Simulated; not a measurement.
# MgF2 (Sellaite, P4_2/mnm): modes against biaxial strain in the (001) plane, that of a and b, part 2 of 4

Aim: how do the optical modes of MgF2 (Sellaite, P4_2/mnm) shift and split under this strain?

DFT PBEsol, scalar-relativistic, plane waves, PAW; PAW set soft_1.

So far. Step 3 (Tight relaxation): The largest force component left is 0.53 meV/Å and the pressure is 0.002 GPa, within the tolerances set. The cell now holds 10.99 Å³/atom.

## Step 4: Modes at rest

The modes at rest are the reference of the series, and the response to a field gives the dielectric tensor and the Born charges.

The input, input.yaml:

```yaml
crystal:
  lattice:
    - [4.6400766831, 0.0, 0.0]
    - [0.0, 4.6400766831, 0.0]
    - [0.0, 0.0, 3.0630690202]
  atoms:
    - { symbol: F, position: [0.3033886964, 0.3033886964, 0.0] }
    - { symbol: F, position: [0.1966113036, 0.8033886964, 0.5] }
    - { symbol: F, position: [0.6966113036, 0.6966113036, 0.0] }
    - { symbol: F, position: [0.8033886964, 0.1966113036, 0.5] }
    - { symbol: Mg, position: [0.0, 0.0, 0.0] }
    - { symbol: Mg, position: [0.5, 0.5, 0.5] }
kpoints:
  mp_grid: { grid: [8, 8, 8] }
hamiltonian:
  xc: pbesol
  pseudopotentials: { kind: paw, paw: { folder: soft_1 }, xc_functional: pbe }
scf:
  occupations: { method: fixed }
output:
  eigenvalues: true
phonons:
  method: dfpt
  dielectric: true
  rigid_motions: translations
```

Started as:

```sh
dft run input.yaml --threads 4 --pin off --max-ram 16384MiB --backend cpu --events-out ev --progress --plain --runs-dir out
```

Numbers of over 12 decimals in the logs are rounded to 6 here.

Output:

```text
[...]
Crystal: 6 atoms, lattice volume = 65.949 Å³
Basis set: ecut = 420 eV, 1259 PW (Γ), exchange–correlation on 64×64×48 points (8 copies of the dense FFT grid, shifted against one another)
Bands: 30, of which v1, the nominal top of the filled ones, is band 24 counted from 1 (23 counted from 0)
Symmetry: 16 space group operations
k-points: 260 of 512 (irreducible under 1 space group operation, time reversal used)
[...]
SCF iter   1: F=—  HF=-7037.988081 eV  |F-HF|=—  |Δ(HF+E_count)|=         —  Δρ=1.16e-1  dr2=5.94e0  ethr=3.10e-3  ⟨swp⟩=4.9  Hψ=31773  notcnv=0  defer=1003
[...]
SCF iter  10: F=-7035.897653 eV  HF=-7035.897653 eV  |F-HF|=9.09e-13  |Δ(HF+E_count)|=  2.98e-10  Δρ=7.48e-8  dr2=1.42e-12  ethr=1.00e-12  ⟨swp⟩=11.9  Hψ=48544  notcnv=0
SCF 1 converged in 10 iterations: F = -7035.897653 eV  dr2 = 1.42e-12
[...]
DFPT response loops at Γ: preconditioner auto → none (the input reference at scf.mixing.eps_inf says where Resta's filter doesn't serve); β = 0.50; Broyden in place of MSR1
SCF converged after 10 iterations
Free energy (F): -7035.897653 eV
[...]
Internal energy: -7035.897653 eV  (E = F + TS)
E sigma→0 (E₀):  -7035.897653 eV
Fermi energy:    2.204045 eV
[...]
--- Band table (eV; the first three rows and the last of 260) ---
  k-point 0: bands = [... 20 lower, 1.4740, 1.8853, 1.8853, 2.2040, 9.0905, 14.2074, 14.2074, 15.6924, ... 2 higher]
  k-point 1: bands = [... 20 lower, 1.1799, 1.8336, 1.8336, 2.1286, 9.5568, 14.5566, 14.5566, 15.8923, ... 2 higher]
  k-point 2: bands = [... 20 lower, 0.6036, 1.6865, 1.6865, 1.9020, 10.7254, 15.4321, 15.4321, 15.9908, ... 2 higher]
  k-point 259: bands = [... 20 lower, 1.6008, 1.6008, 1.7232, 1.7232, 15.2660, 15.2660, 15.2868, 15.2868, ... 2 higher]
--- Phonons (Γ-DFPT): 4 representative perturbations + reference, on 260 of 512 k-points (Σ response iterations 13) ---
  k mesh reduced under 1 symmetry operation, with k and −k counted as one. Each operation leaves every solved perturbation unchanged. A smaller set is not considered because the run solves the response to a homogeneous field
  ASR residual: 4.067e-5 → 0.000e0 eV/Å²; symmetrization residual: 2.053e-6 eV/Å²
  ASR residual per site (eV/Å²): 2.48e-5 2.48e-5 2.48e-5 2.48e-5 4.07e-5 4.07e-5
  Γ frequencies (cm⁻¹): 0.00 0.00 0.00 84.51 198.48 233.65 233.65 285.65 285.65 285.67 394.51 396.15 402.06 402.06 416.81 443.07 443.07 499.61
  ε∞ (high-frequency dielectric tensor):
        2.026120     0.000000     0.000000
        0.000000     2.026120     0.000000
        0.000000     0.000000     2.064029
  ε⁰ (static dielectric tensor: ions relaxed, cell fixed):
        5.727272     0.000000    -0.000000
        0.000000     5.727272    -0.000000
       -0.000000    -0.000000     4.847888
  ε⁰ − ε∞ (ionic part):
        3.701151     0.000000    -0.000000
        0.000000     3.701151    -0.000000
       -0.000000    -0.000000     2.783860
  softest optical mode at Γ: 84.51 cm⁻¹; the repairs (sum rule, projections) moved no ω² at Γ by more than (1.01 cm⁻¹)²
  Born effective charges Z* (e; rows j = field, columns β = displacement):
    site 0:
        -0.98919   -0.21329    0.00000
        -0.21329   -0.98919    0.00000
         0.00000    0.00000   -1.03730
    site 1:
        -0.98919    0.21329    0.00000
         0.21329   -0.98919    0.00000
         0.00000    0.00000   -1.03730
    site 2:
        -0.98919   -0.21329    0.00000
        -0.21329   -0.98919    0.00000
         0.00000    0.00000   -1.03730
    site 3:
        -0.98919    0.21329    0.00000
         0.21329   -0.98919    0.00000
         0.00000    0.00000   -1.03730
    site 4:
         1.97837    0.04510    0.00000
         0.04510    1.97837    0.00000
         0.00000    0.00000    2.07461
    site 5:
         1.97837   -0.04510    0.00000
        -0.04510    1.97837    0.00000
         0.00000    0.00000    2.07461
  Z* charge neutrality: 2.263e-6 e pre-enforcement
  k-mesh period / interband length: 24.5 Å / 0.89 Å = 27.57 at k = (0.0000, 0.0000, 0.0000), direct gap 6.886 eV — 14 or more, which is no proof of convergence
  optical modes at Γ without the LO–TO term, one row a degenerate level:
      ω (cm⁻¹)  modes    IR ((D/Å)²/amu)
         84.51      1             0.0000
        198.48      1             0.0000
        233.65      2             7.5434
        285.65      2             0.0000
        285.67      1             0.0000
        394.51      1            13.3974
        396.15      1             0.0000
        402.06      2             2.4856
        416.81      1             0.0000
        443.07      2            14.7873
        499.61      1             0.0000
  optical modes at Γ + LO–TO along q̂ = [1.0000, 0.0000, 0.0000]:
      ω (cm⁻¹)  modes    IR ((D/Å)²/amu)
         84.51      1             0.0000
        198.48      1             0.0000
[...]
optical modes at Γ + LO–TO along q̂ = [0.0000, 1.0000, 0.0000]:
      ω (cm⁻¹)  modes    IR ((D/Å)²/amu)
[...]
602.76      1            11.7093
  optical modes at Γ + LO–TO along q̂ = [0.0000, 0.0000, 1.0000]:
      ω (cm⁻¹)  modes    IR ((D/Å)²/amu)
         84.51      1             0.0000
        198.48      1             0.0000
        233.65      2             7.5434
        285.65      2             0.0000
        285.67      1             0.0000
        396.15      1             0.0000
        402.06      2             2.4856
        416.81      1             0.0000
        443.07      2            14.7873
        499.61      1             0.0000
        604.62      1            13.3974
```

It took 82 s on 4 threads of Arm Neoverse V2, shared host; peak memory 1.9 GiB; 5.2 min of CPU time.

Reading the cycles: dr2 is the Hartree energy of the density residual (eV), the measure of convergence; HF is the Harris–Foulkes estimate of the energy, which meets the free energy F at convergence.

Numbers from this step:

```
sum-rule residual before enforcement                    : 4.07e-5 eV/Å²
miss of the charge sum rule                             : 2.26e-6 e
point group                                             : 4/mmm
highest optical mode at the zone centre (no LO-TO term) : 499.6 cm⁻¹
lowest optical zone-centre mode                         : 84.51 cm⁻¹
mean high-frequency dielectric constant                 : 2.039
largest Born charge (third of the trace)                : 2.010 e
mean static dielectric constant                         : 5.434
top of the zone-centre spectrum with the field          : 604.6 cm⁻¹
```

Without the LO-TO term. Patterns of degenerate modes are one choice out of their space. Modes at Γ, with each element's share of the kinetic energy:

```
mode  frequency (cm⁻¹)      symmetry  F %  Mg %
   1               0.0      acoustic   61    39
   2               0.0      acoustic   61    39
   3               0.0      acoustic   61    39
   4              84.5           B1g  100     0
   5             198.5           B1u   45    55
   6             233.7            Eu   72    28
   7             233.7            Eu   72    28
   8             285.6  not assigned  100     0
   9             285.6  not assigned  100     0
  10             285.7  not assigned  100     0
  11             394.5           A2u   39    61
  12             396.1           A1g  100     0
  13             402.1            Eu    4    96
  14             402.1            Eu    4    96
  15             416.8           B1u   55    45
  16             443.1            Eu   63    37
  17             443.1            Eu   63    37
  18             499.6           B2g  100     0
```

Displacements in mode 4 (84.5 cm⁻¹), the largest set to 1:
```
F1  -1.00  1.00  0.00
F2   1.00  1.00  0.00
F3   1.00 -1.00  0.00
F4  -1.00 -1.00  0.00
Mg5  0.00  0.00  0.00
Mg6  0.00  0.00  0.00
```

Displacements in mode 13 (402.1 cm⁻¹), the largest set to 1:
```
F1  -0.16 -0.11  0.00
F2  -0.12  0.01  0.00
F3  -0.16 -0.11  0.00
F4  -0.12  0.01  0.00
Mg5  0.56  1.00  0.00
Mg6 -0.12 -0.84  0.00
```

Optical modes at the zone centre, without and with the macroscopic field of the longitudinal modes; each column is sorted by frequency, so a row need not hold one and the same mode. Modes with and without the field, by row:

```
rank among optical modes  no field (cm⁻¹)  q along (1, 0, 0) (cm⁻¹)  q along (0, 0, 1) (cm⁻¹)
                       1             84.5                      84.5                      84.5
                       2            198.5                     198.5                     198.5
                       3            233.7                     233.7                     233.7
                       4            233.7                     284.8                     233.7
                       5            285.6                     285.6                     285.6
                       6            285.6                     285.6                     285.6
                       7            285.7                     285.7                     285.7
                       8            394.5                     394.5                     396.1
                       9            396.1                     396.1                     402.1
                      10            402.1                     402.1                     402.1
                      11            402.1                     407.7                     416.8
                      12            416.8                     416.8                     443.1
                      13            443.1                     443.1                     443.1
                      14            443.1                     499.6                     499.6
                      15            499.6                     602.8                     604.6
```

Born charge (rows field, columns displacement) (e), principal values of the symmetric part by kind of site:

```
atom  atoms with these values    low  middle   high   mean
  F1                        4  -1.20   -1.04  -0.78  -1.01
 Mg5                        2   1.93    2.02   2.07   2.01
```

In full for F1:

```
-0.99 -0.21  0.00
-0.21 -0.99  0.00
 0.00  0.00 -1.04
```

High-frequency dielectric tensor:

```
2.03 0.00 0.00
0.00 2.03 0.00
0.00 0.00 2.06
```

Static dielectric tensor (ions relaxed, fixed cell):

```
5.73 0.00 0.00
0.00 5.73 0.00
0.00 0.00 4.85
```

Transverse modes. Infrared lines, with heights relative to the strongest:

```
position (cm⁻¹)  lines merged  relative intensity
             84             1                 0.0
            198             1                 0.0
            234             1                  51
            286             2                 0.0
            394             1                  91
            396             1                 0.0
            402             1                  17
            417             1                 0.0
            443             1                 100
            500             1                 0.0
```

Before it was imposed, the acoustic sum rule was missed by 4.1e-5 eV/Å² and the charge sum rule by 2.3e-6 e. Small misses are needed for a sound result but don't prove that mesh and cutoff are converged. The lowest optical mode is real, 84.5 cm⁻¹.

## Step 5: Relaxation of a member: biaxial strain of +4 % in the (001) plane, that of a and b

The cell takes a biaxial strain of +4 % in the (001) plane, that of a and b. The strained lengths are held, while the rest of the cell and the atoms relax.

input.yaml, the sections that differ from step 4:

```yaml
crystal:
  lattice:
    - [4.8256797503, 0.0, 0.0]
    - [0.0, 4.8256797503, 0.0]
    - [0.0, 0.0, 3.0114601875]
  atoms:
    - { symbol: F, position: [0.3039923025, 0.3039923025, 0.0] }
    - { symbol: F, position: [0.1960076975, 0.8039923025, 0.5] }
    - { symbol: F, position: [0.6960076975, 0.6960076975, 0.0] }
    - { symbol: F, position: [0.8039923025, 0.1960076975, 0.5] }
    - { symbol: Mg, position: [0.0, 0.0, 0.0] }
    - { symbol: Mg, position: [0.5, 0.5, 0.5] }
output:
  forces: true
  stress: true
  eigenvalues: true
relax:
  adjacent_minimum: "off"
  f_tol: 0.001
  max_steps: 60
  cell: { stress_tol: 0.01, fix: [a, b, gamma] }
# kpoints, hamiltonian, scf: as in step 4
# phonons: removed
```

Output:

```text
[...]
Crystal: 6 atoms, lattice volume = 70.128 Å³
Basis set: ecut = 420 eV, 1367 PW (Γ), exchange–correlation on 72×72×48 points (8 copies of the dense FFT grid, shifted against one another)
Bands: 30, of which v1, the nominal top of the filled ones, is band 24 counted from 1 (23 counted from 0)
Symmetry: 16 space group operations
[...]
k-points: 75 of 512
[...]
cell:  # Å, volume = 69.7950 Å³
    - [4.8256797503, 0.0, 0.0]
    - [0.0, 4.8256797503, 0.0]
    - [0.0, 0.0, 2.997143]
  atoms:
    - { symbol: F, position: [0.304608, 0.304608, 0.0] }
    - { symbol: F, position: [0.195392, 0.804608, 0.5] }
    - { symbol: F, position: [0.695392, 0.695392, 0.0] }
    - { symbol: F, position: [0.804608, 0.195392, 0.5] }
    - { symbol: Mg, position: [0, 0, 0.0] }
    - { symbol: Mg, position: [0.5, 0.5, 0.5] }
[key lines of the parts left out:]
SCF converged after 6 iterations
Free energy (F): -7035.789013 eV
Fermi energy:    1.632809 eV
P = ⅓ Tr σ = -4.0968 GPa (-40.968 kbar)
```

Run time: 12 s. Hardware: 4 threads; peak memory 0.41 GiB; 47 s of CPU time.

Step by step:

```
step  energy less that of the first step (eV)  largest force component (eV/Å)  pressure (GPa)  volume (Å³)
   1                                   0.0000                          0.0330           -4.66        70.13
   2                                  -0.0010                          0.0296           -4.47        70.00
   3                                  -0.0022                          0.0057           -4.10        69.80
   4                                  -0.0022                          0.0006           -4.09        69.81
  5*                                  -0.0015                          0.0007           -4.12        69.81
   6                                  -0.0015                          0.0000           -4.10        69.80
  7*                                  -0.0015                          0.0000           -4.10        69.80
```

Relaxation steps marked * repeat the geometry before them on a plane-wave basis chosen anew for their cell, so energy and pressure can jump there.

The run keeps the 16 symmetry operations that it works with, so distortions that break them were not tested.

```
conventional cell, symmetrised  before  after  change
                         a (Å)   4.826  4.826  -0.0 %
                         b (Å)   4.826  4.826  -0.0 %
                         c (Å)   3.011  2.997  -0.5 %
              volume (Å³/atom)   11.69  11.63  -0.5 %
```

The relaxed structure:

```xyz
6
Lattice="4.8257 0.0000 0.0000 0.0000 4.8257 0.0000 0.0000 0.0000 2.9971" Properties=species:S:1:pos:R:3 pbc="T T T"
F     1.4699    1.4699    0.0000
F     0.9429    3.8828    1.4986
F     3.3557    3.3557    0.0000
F     3.8828    0.9429    1.4986
Mg    0.0000    0.0000    0.0000
Mg    2.4128    2.4128    1.4986
```

This step gave:

- pressure: -4.097 GPa
- gap on the k-mesh: 6.606 eV
- volume per atom: 11.63 Å³

The largest force component left is 0.0041 meV/Å.

(Part 2 of 4 ends here.)

[Logs are printed without paths, hosts, clocks, repeated set-up lines and the standing remarks that a program may print on its own settings, such as how far it seeks lower states.]

[Hosts, paths, dates, database ids (printed as entryN), source tags and the programs' standing remarks are cut or masked in the printed files.]
